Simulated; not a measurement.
# V_S in MgS (F-43m), charge 0, part 2 of 2

One charge state (0) of a vacancy in MgS (F-43m), run in a cell of 54 host atoms with 1 S taken out.

Plane-wave PAW DFT, r2SCAN and PBEsol; relaxation and single points of a defect supercell.

So far: Starting point; Geometry, r2SCAN.

## Step 3: Single point

Level of this step: plane-wave PAW DFT, r2SCAN; single point of a neutral defect supercell on the structure relaxed with r2SCAN; PAW set soft_1.

The relaxed structure is kept and the sampling changed to a 2×2×2 shifted mesh. This run also reports how far each state near the gap is spread.

The sampling is now a 2×2×2 shifted mesh.

q0.point/input.yaml reads:

```yaml
crystal:
  checkpoint: "../q0.relax.run"
  host: checkpoint
basis:
  ecutwfc: 500
  xc_grid: 2
hamiltonian:
  xc: r2scan
  pseudopotentials: { kind: paw, paw: { folder: soft_1 } }
kpoints:
  mp_grid: { grid: [2, 2, 2], shift: [0.5, 0.5, 0.5] }
scf:
  occupations: { method: fermi_dirac, width: 0.01 }
  max_iter: 80
output:
  forces: true
  eigenvalues: true
  charged_corrections:
    epsilon: 4.14
    static_epsilon: 6.73
    defect_position: [0.416667, 0.416667, 0.416667]
  eigenstates: { localisation: true }
  populations: true
  band_densities: [{ bands: [v1, v1] }, { bands: [c1, c1] }]
  write_density: true
  write_potential: true
  volumetric_format: npy
  elf: true
checkpoint:
  read: "../q0.relax.run"
  write: "../q0.point.run"
  compress: false
  write_wavefunctions: false
  write_every: 100000
```

On the command line:

```console
$ dft run input.yaml --threads 4 --pin off --max-ram 15073MiB --backend cpu --events-out ev --progress --plain --runs-dir out
```

Numbers of over 12 decimals in the logs are rounded to 6 here.

The log of the run:

```text
[...]
crystal.checkpoint: the structure is that of <dir>, a `relax` run, at its step 4: its result, under r2scan at a charge of 0 e; 53 atoms read, 0 with a starting moment; crystal.structure_sha256 for this input is
[...]
Crystal: 53 atoms, lattice volume = 1226.153 Å³
Basis set: ecut = 500 eV, 30923 PW (Γ), exchange–correlation on 180×180×180 points (8 copies of the dense FFT grid, shifted against one another)
Bands: 266, of which v1, the nominal top of the filled ones, is band 213 counted from 1 (212 counted from 0)
Symmetry: 1 space group operations
[...]
k-points: 4 of 8 (time reversal used)
[...]
SCF iter   6: F=-75648.051292 eV  HF=-75648.051292 eV  |F-HF|=2.62e-9  |Δ(HF+E_count)|=   4.18e-8  Δρ=1.04e-6  dr2=1.72e-8  dr2_τ=1.21e-9  ethr=2.35e-11  ⟨swp⟩=19.8  Hψ=9205  notcnv=0
SCF 1 converged in 6 iterations: F = -75648.051292 eV  dr2 = 1.72e-8
[...]
SCF converged after 6 iterations
Free energy (F): -75648.051292 eV
[...]
Internal energy: -75648.051292 eV  (E = F + TS)
E sigma→0 (E₀):  -75648.051292 eV
Fermi energy:    5.637119 eV
[...]
--- Forces (eV/Å), atoms counted from 1 ---
  atom   1  Mg     0.00008551    -0.00033546     0.00074710
  atom   2  S     -0.00742507    -0.00841713    -0.00954169
  [... 13 atoms left out ...]
  atom  16  S      0.00537278    -0.00790422     0.00891616
  [... 9 atoms left out ...]
  atom  26  S     -0.00164117    -0.00818934    -0.00933582
  atom  27  Mg     0.03335095     0.03986215     0.04029385
  atom  28  Mg    -0.04120995    -0.04179977     0.03593366
  [... 2 atoms left out ...]
  atom  31  S      0.01511568    -0.00351674    -0.00484316
  atom  32  Mg    -0.03895330     0.03013436    -0.03908101
  [... 6 atoms left out ...]
  atom  39  S     -0.00492423     0.00025309     0.01310488
  [... 3 atoms left out ...]
  atom  43  S     -0.00811898     0.00914978    -0.00421744
  atom  44  Mg     0.03704346    -0.03294967    -0.03324717
  atom  45  S     -0.00884136     0.00522085    -0.00536017
  [... 8 atoms left out ...]
  max |Σ_I F_I| component: 4.39e-2 eV/Å
--- Band table (eV) ---
[...]
[... further k-points left out ...]
--- Löwdin populations: 53 sites ---
  site symbol       q [e]
     0     Mg      8.5660
     1      S      7.3190
  [... 13 atoms left out ...]
    15      S      7.3257
  [... 9 atoms left out ...]
    25      S      7.3258
    26     Mg      8.7816
    27     Mg      8.7788
  [... 2 atoms left out ...]
    30      S      7.3258
    31     Mg      8.7804
  [... 6 atoms left out ...]
    38      S      7.3258
  [... 3 atoms left out ...]
    42      S      7.3258
    43     Mg      8.7821
    44      S      7.3256
  [... 8 atoms left out ...]
  spilling = 0.008146 (of n_electrons = 426.000000)
--- Band densities, each state counted as filled ---
  window                                       electrons  max residual (eV)  cut levels
  bands: [v1, v1]                               2.000000             2.1e-9           0
  bands: [c1, c1]                               2.000000             4.0e-4           0
```

Elapsed: 2.2 min, on 4 threads of Intel Xeon Platinum 8259CL at 2.50GHz (Skylake/Cascade Lake), shared host; peak memory 7 GiB; 8.1 min of CPU time.

Reading the cycles: dr2 is the Hartree energy of the density residual (eV), the measure of convergence; HF is the Harris–Foulkes estimate of the energy, which meets the free energy F at convergence.

Under r2SCAN at a 2×2×2 shifted mesh the largest force component on this structure is 0.04 eV/Å.

From eigenstates.tsv, first k-point; energies on the run's zero. The participation number counts the atoms that a state is spread over, of 53; bands count from 0.

| spin | band | energy (eV) | occupation | participation | largest share on | share |
| --- | --- | --- | --- | --- | --- | --- |
| both | 207 | 2.446 | 2.00 | 28.7 | S16 | 0.05 |
| both | 208 | 2.507 | 2.00 | 28.9 | S22 | 0.05 |
| both | 209 | 2.508 | 2.00 | 29.0 | S39 | 0.06 |
| both | 210 | 2.639 | 2.00 | 30.6 | S41 | 0.05 |
| both | 211 | 2.640 | 2.00 | 30.7 | S6 | 0.05 |
| both | 212 | 4.186 | 2.00 | 7.4 | Mg44 | 0.18 |
| both | 213 | 7.035 | 0.00 | 17.2 | Mg27 | 0.17 |
| both | 214 | 7.379 | 0.00 | 50.5 | Mg27 | 0.03 |
| both | 215 | 7.388 | 0.00 | 12.2 | Mg28 | 0.19 |
| both | 216 | 7.392 | 0.00 | 12.3 | Mg44 | 0.19 |
| both | 217 | 7.649 | 0.00 | 49.1 | Mg28 | 0.03 |

Under r2SCAN at the first k-point of a 2×2×2 shifted mesh, the highest filled state is spread over 7 of 53 atoms, and the lowest empty one, 2.85 eV above it, is spread over 17 of 53 atoms.

Löwdin populations of the atoms near the centre, and their excess over far atoms of the same element, which can also hold differences between inequivalent host sites (the log counts sites from 0):

| atom | distance from the centre (Å) | electrons | excess |
| --- | --- | --- | --- |
| Mg44 | 2.27 | 8.782 | 0.217 |
| Mg32 | 2.28 | 8.780 | 0.215 |
| Mg27 | 2.28 | 8.782 | 0.216 |
| Mg28 | 2.29 | 8.779 | 0.213 |
| S43 | 3.96 | 7.326 | 0.006 |
| S26 | 3.96 | 7.326 | 0.006 |
| S31 | 3.96 | 7.326 | 0.006 |
| S45 | 3.96 | 7.326 | 0.006 |

Smooth density of the highest filled band in the ac plane at fractional y = 0.417, through the centre, with atoms of S within 0.45 Å of it.

Values in Å⁻³, 13 rows by 16 columns, each cell a mean:
```
0.001 0.000 0.000 0.000 0.000 0.002 0.003 0.003 0.001 0.000 0.000 0.000 0.001 0.003 0.003 0.001
0.004 0.001 0.000 0.000 0.000 0.003 0.005 0.002 0.001 0.000 0.000 0.000 0.000 0.000 0.001 0.003
0.011 0.003 0.001 0.000 0.000 0.002 0.009 0.006 0.001 0.000 0.000 0.000 0.000 0.000 0.000 0.003
0.001 0.005 0.011 0.002 0.000 0.004 0.010 0.004 0.001 0.000 0.000 0.000 0.000 0.000 0.000 0.000
0.000 0.002 0.004 0.001 0.003 0.004 0.003 0.003 0.001 0.000 0.000 0.000 0.000 0.000 0.000 0.000
0.000 0.000 0.000 0.006 0.022 0.037 0.028 0.010 0.002 0.000 0.000 0.000 0.000 0.000 0.000 0.000
0.002 0.003 0.001 0.007 0.031 0.063 0.069 0.044 0.016 0.002 0.003 0.002 0.003 0.002 0.001 0.002
0.011 0.005 0.010 0.003 0.025 0.062 0.080 0.075 0.049 0.014 0.003 0.011 0.007 0.009 0.003 0.004
0.003 0.002 0.004 0.002 0.006 0.033 0.060 0.064 0.057 0.025 0.003 0.003 0.003 0.003 0.002 0.002
0.000 0.000 0.000 0.000 0.000 0.003 0.016 0.024 0.024 0.015 0.002 0.000 0.001 0.000 0.000 0.000
0.000 0.000 0.000 0.000 0.000 0.003 0.005 0.002 0.003 0.002 0.002 0.006 0.002 0.000 0.000 0.000
0.000 0.000 0.000 0.000 0.000 0.002 0.008 0.006 0.001 0.000 0.003 0.010 0.003 0.001 0.000 0.000
0.000 0.000 0.000 0.000 0.000 0.003 0.011 0.005 0.001 0.000 0.000 0.001 0.008 0.009 0.002 0.000
```
Columns run along a (12.0 Å), rows up along c (12.0 Å). Atoms in or near the plane, at fractional coordinates: S at (0.08, 0.08), S at (0.09, 0.42), S at (0.09, 0.75), S at (0.42, 0.09), S at (0.42, 0.75), S at (0.75, 0.09), S at (0.75, 0.42), S at (0.75, 0.75).

Smooth density of the lowest empty band in the ac plane at fractional y = 0.417, through the centre, with atoms of S within 0.45 Å of it.

Ten even steps from '0' (0.00 × 1e-2 Å⁻³) to '9' (2.29 × 1e-2 Å⁻³), each cell a mean:
```
0000000000011111000000000000123321
1000000000011111000000000000122332
2100000000001111000000000000011232
1100000000000111000000000000001112
1001100000001111000000000000000001
0001420000012101000000000000000000
0122320000001322100000000000000000
0011100011110012100000000000000000
0000000234432100000000000000000000
0000002357876531100000000000000000
0000012468999754211000000000000000
0000002356787654432100000000000000
0122001245554323443210022110000000
1102310135542101355420023111111111
1111320024654211367752003311111111
1001110013466543579964200121001111
0000000001245655679975210000000000
0000000000113445567875310000000000
0000000000000122334443100000000000
0000000000001000112211000000000000
0000000000012321000000012321000000
0000000000001112100000022121000000
0000000000001111100000002100000000
0000000000011111000000000000111110
```
Columns run along a (12.0 Å), rows up along c (12.0 Å). Atoms in or near the plane, at fractional coordinates: S at (0.08, 0.08), S at (0.09, 0.42), S at (0.09, 0.75), S at (0.42, 0.09), S at (0.42, 0.75), S at (0.75, 0.09), S at (0.75, 0.42), S at (0.75, 0.75).

Electrostatic potential energy in the ac plane at fractional y = 0.417, through the centre, with atoms of S within 0.45 Å of it. With pseudopotentials it is smooth inside the atoms' cores, unlike the true potential.

Values in eV, 13 rows by 16 columns, each cell a mean:
```
 -1   6   7   6  -1  -4   4   7   7   2  -5   2   6   7   4  -4
  3   6   8   9   7   3   4   8   9   7   4   3   7   9   8   5
-17 -22   1   8   8  -9 -25  -5   8   8   1 -26 -15   6   8   6
 -8 -30 -21   4   4  -1 -26 -29   2   3   3 -18 -32  -7   4   3
  0   2   1   4  -4  -5   2   0   5   0  -6   2   1   4   3  -5
  2   6   8   8   3  -2   3   7   8   6   2   3   7   8   7   3
 -9 -10   6   8   8   7   7   8   8   8   2 -14  -2   8   8   6
-15 -32 -17   5   4   7   9   9   6   4   2 -28 -31  -2   6   5
  1  -8  -7   4  -4  -5   5   8   5  -5  -4   0 -12   0   2  -4
  0   6   8   8   3  -2   3   7   7   3  -2   3   8   8   6   0
 -2   2   8   9   8   1  -3   6   8   8   3  -4   5   9   9   6
-22 -30  -7   7   7  -9 -32 -18   6   7   1 -31 -26   2   7   6
 -2 -21 -15   3   0   1 -14 -21   2   1   1  -8 -23  -4   3   0
```
Columns run along a (12.0 Å; values clipped at the 3rd and 97th percentile), rows up along c (12.0 Å). Atoms in or near the plane, at fractional coordinates: S at (0.08, 0.08), S at (0.09, 0.42), S at (0.09, 0.75), S at (0.42, 0.09), S at (0.42, 0.75), S at (0.75, 0.09), S at (0.75, 0.42), S at (0.75, 0.75).

## Step 4: Levels and charges at this geometry, PBEsol

PBEsol on the same structure is run to see how far the result rests on the functional, though not on the errors that semilocal functionals share; the sampling changes too, to one point at (¼, ¼, ¼), so differences hold both changes. This run also reports how far each state near the gap is spread.

The sampling is now one point at (¼, ¼, ¼).

q0.pbesol/input.yaml reads:

```yaml
crystal:
  checkpoint: "../q0.relax.run"
  host: checkpoint
basis:
  ecutwfc: 420
  xc_grid: 2
hamiltonian:
  xc: pbesol
  pseudopotentials: { kind: paw, paw: { folder: soft_1 }, xc_functional: pbe }
kpoints:
  mp_grid: { grid: [1, 1, 1], shift: [0.25, 0.25, 0.25] }
scf:
  occupations: { method: fermi_dirac, width: 0.01 }
  max_iter: 80
output:
  forces: true
  eigenvalues: true
  charged_corrections:
    epsilon: 4.14
    static_epsilon: 6.73
    defect_position: [0.416667, 0.416667, 0.416667]
  eigenstates: { localisation: true }
  populations: true
  band_densities: [{ bands: [v1, v1] }, { bands: [c1, c1] }]
  write_density: true
  write_potential: true
  volumetric_format: npy
checkpoint:
  write: "../q0.pbesol.run"
  compress: false
  write_wavefunctions: false
  write_every: 100000
```

The log of the run:

```text
[...]
Crystal: 53 atoms, lattice volume = 1226.153 Å³
Basis set: ecut = 420 eV, 23973 PW (Γ), exchange–correlation on 162×162×162 points (8 copies of the dense FFT grid, shifted against one another)
Bands: 266, of which v1, the nominal top of the filled ones, is band 213 counted from 1 (212 counted from 0)
Symmetry: 1 space group operations
[...]
k-points: 1
[...]
SCF iter   1: F=—  HF=-74706.229670 eV  |F-HF|=—  |Δ(HF+E_count)|=         —  Δρ=3.45e-2  dr2=1.42e1  ethr=3.10e-3  ⟨swp⟩=6.0  Hψ=1122  notcnv=0  defer=37
[...]
SCF iter   8: F=-74703.525051 eV  HF=-74703.525051 eV  |F-HF|=5.44e-8  |Δ(HF+E_count)|=   3.62e-8  Δρ=2.26e-6  dr2=9.34e-8  ethr=2.35e-11  ⟨swp⟩=26.0  Hψ=3088  notcnv=0
SCF 1 converged in 8 iterations: F = -74703.525051 eV  dr2 = 9.34e-8
[...]
SCF converged after 8 iterations
Free energy (F): -74703.525051 eV
[...]
atom  43  S      0.01063089     0.00181224    -0.00741593
  atom  44  Mg     0.00665483     0.00098584     0.00188184
  atom  45  S     -0.01036077     0.00201675    -0.00701190
  [... 8 atoms left out ...]
  max |Σ_I F_I| component: 2.58e-5 eV/Å
--- Band table (eV) ---
[...]
--- Löwdin populations: 53 sites ---
  site symbol       q [e]
     0     Mg      8.6001
     1      S      7.2807
  [... 13 atoms left out ...]
    15      S      7.2785
  [... 9 atoms left out ...]
    25      S      7.2854
    26     Mg      8.8072
    27     Mg      8.8255
  [... 2 atoms left out ...]
    30      S      7.2786
    31     Mg      8.8271
  [... 6 atoms left out ...]
    38      S      7.2786
  [... 3 atoms left out ...]
    42      S      7.2786
    43     Mg      8.8287
    44      S      7.2884
  [... 8 atoms left out ...]
  spilling = 0.008390 (of n_electrons = 426.000000)
--- Band densities, each state counted as filled ---
  window                                       electrons  max residual (eV)  cut levels
  bands: [v1, v1]                               2.000000             1.3e-9           0
  bands: [c1, c1]                               2.000000             4.0e-4           0
[key lines of the parts left out:]
Fermi energy:    5.370063 eV
```

Elapsed: 24 s, on 4 threads; peak memory 2 GiB.

Under PBEsol at one point at (¼, ¼, ¼) the largest force component on this structure is 0.01 eV/Å.

Under PBEsol at one point at (¼, ¼, ¼), the highest filled state is spread over 8 of 53 atoms, and the lowest empty one, 2.43 eV above it, is spread over 27 of 53 atoms.

Smooth density of the highest filled band in the ac plane at fractional y = 0.417, through the centre, with atoms of S within 0.45 Å of it.

Values in Å⁻³, 13 rows by 16 columns, each cell a mean:
```
0.001 0.000 0.000 0.000 0.001 0.002 0.004 0.004 0.001 0.000 0.000 0.000 0.001 0.004 0.005 0.003
0.004 0.000 0.000 0.000 0.000 0.003 0.006 0.002 0.001 0.000 0.000 0.000 0.000 0.001 0.002 0.005
0.006 0.002 0.002 0.000 0.001 0.002 0.010 0.008 0.001 0.000 0.000 0.000 0.001 0.000 0.001 0.002
0.001 0.004 0.009 0.001 0.000 0.005 0.013 0.005 0.001 0.000 0.000 0.001 0.001 0.000 0.000 0.000
0.000 0.002 0.002 0.001 0.004 0.004 0.004 0.004 0.001 0.000 0.000 0.000 0.000 0.000 0.000 0.000
0.000 0.000 0.001 0.007 0.023 0.035 0.026 0.009 0.002 0.000 0.000 0.000 0.000 0.000 0.000 0.000
0.002 0.005 0.002 0.007 0.029 0.057 0.062 0.039 0.014 0.002 0.003 0.002 0.004 0.002 0.001 0.003
0.013 0.007 0.012 0.003 0.023 0.055 0.070 0.066 0.044 0.013 0.004 0.014 0.009 0.009 0.003 0.005
0.004 0.003 0.005 0.002 0.006 0.030 0.054 0.057 0.053 0.025 0.003 0.005 0.004 0.003 0.003 0.002
0.001 0.000 0.000 0.000 0.000 0.003 0.015 0.022 0.024 0.016 0.003 0.000 0.001 0.000 0.000 0.001
0.000 0.000 0.000 0.000 0.000 0.004 0.006 0.003 0.003 0.002 0.001 0.004 0.002 0.000 0.000 0.000
0.001 0.001 0.001 0.000 0.000 0.003 0.010 0.009 0.001 0.000 0.002 0.008 0.003 0.000 0.000 0.000
0.001 0.001 0.000 0.000 0.001 0.004 0.013 0.005 0.001 0.000 0.000 0.001 0.004 0.005 0.002 0.001
```
Columns run along a (12.0 Å), rows up along c (12.0 Å). Atoms in or near the plane, at fractional coordinates: S at (0.08, 0.08), S at (0.09, 0.42), S at (0.09, 0.75), S at (0.42, 0.09), S at (0.42, 0.75), S at (0.75, 0.09), S at (0.75, 0.42), S at (0.75, 0.75).

From the caveats of place-levels on the r2SCAN run of this state at a 2×2×2 shifted mesh, each cut to its opening words:

- charge 0: its alignment with the host at atomic sites is doubtful: the mean over the far sites moves by -0.0706 eV from their farther parts to their nearer, more than [...]

## Step 5: What came out

```yaml
charge: 0
total_moment: none, the run has no spin polarisation
energy_gained_in_the_first_finished_relaxation_of_this_state_as_set_up: 0.70 eV, from the randomly displaced start
largest_displacement_from_the_ideal_sites_r2scan: 0.18 Å
atoms_nearest_to_the_centre_r2scan: Mg 2.27, Mg 2.28, Mg 2.28, Mg 2.29, S 3.96, S 3.96, S 3.96, S 3.96, S 3.97, S 3.97, S 3.97, S 3.97, S 3.97, S 3.98 Å
highest_filled_state_at_the_first_k_point_r2scan_2x2x2_shifted_mesh: spread over 7 of 53 atoms
lowest_empty_state_at_the_first_k_point_r2scan_2x2x2_shifted_mesh: 2.85 eV above it, spread over 17 of 53 atoms
highest_filled_state_at_the_first_k_point_pbesol_one_point_at: spread over 8 of 53 atoms
lowest_empty_state_at_the_first_k_point_pbesol_one_point_at: 2.43 eV above it, spread over 27 of 53 atoms
```

What this shows: At charge 0 the cell relaxes by 0.70 eV from its start (a figure that depends in part on that start) in its first finished relaxation; after the last one (r2SCAN) atoms stand up to 0.18 Å from the ideal sites; at the first k-point (r2SCAN, 2×2×2 shifted mesh) the highest filled state is spread over 7 of 53 atoms and the lowest empty one lies 2.85 eV above it. place-levels (r2SCAN) holds charge 0 at 0 μB, and puts (+1/0) at 2.03 eV and (0/−1) at 4.15 eV above the valence top, with a gap of 4.14 eV. The energy fell by 0.697 eV from the randomly displaced start; against the sites as typed, Mg44 ends farthest off, by 0.18 Å, once the mean shift is taken out. Limits (r2SCAN results): r2SCAN makes the gap too small and tends to spread out bound carriers.

[Logs are printed without paths, hosts, clocks, repeated set-up lines and the standing remarks that a program may print on its own settings, such as how far it seeks lower states.]

[Hosts, paths, dates, database ids (printed as entryN), source tags and the programs' standing remarks are cut or masked in the printed files.]

[A defect's name tells the site on which it was built; relaxed atoms can leave that site.]

[For some hosts the program warned that the k-mesh of the response run may be too coarse for force constants and the static dielectric constant; such warnings are not shown here.]
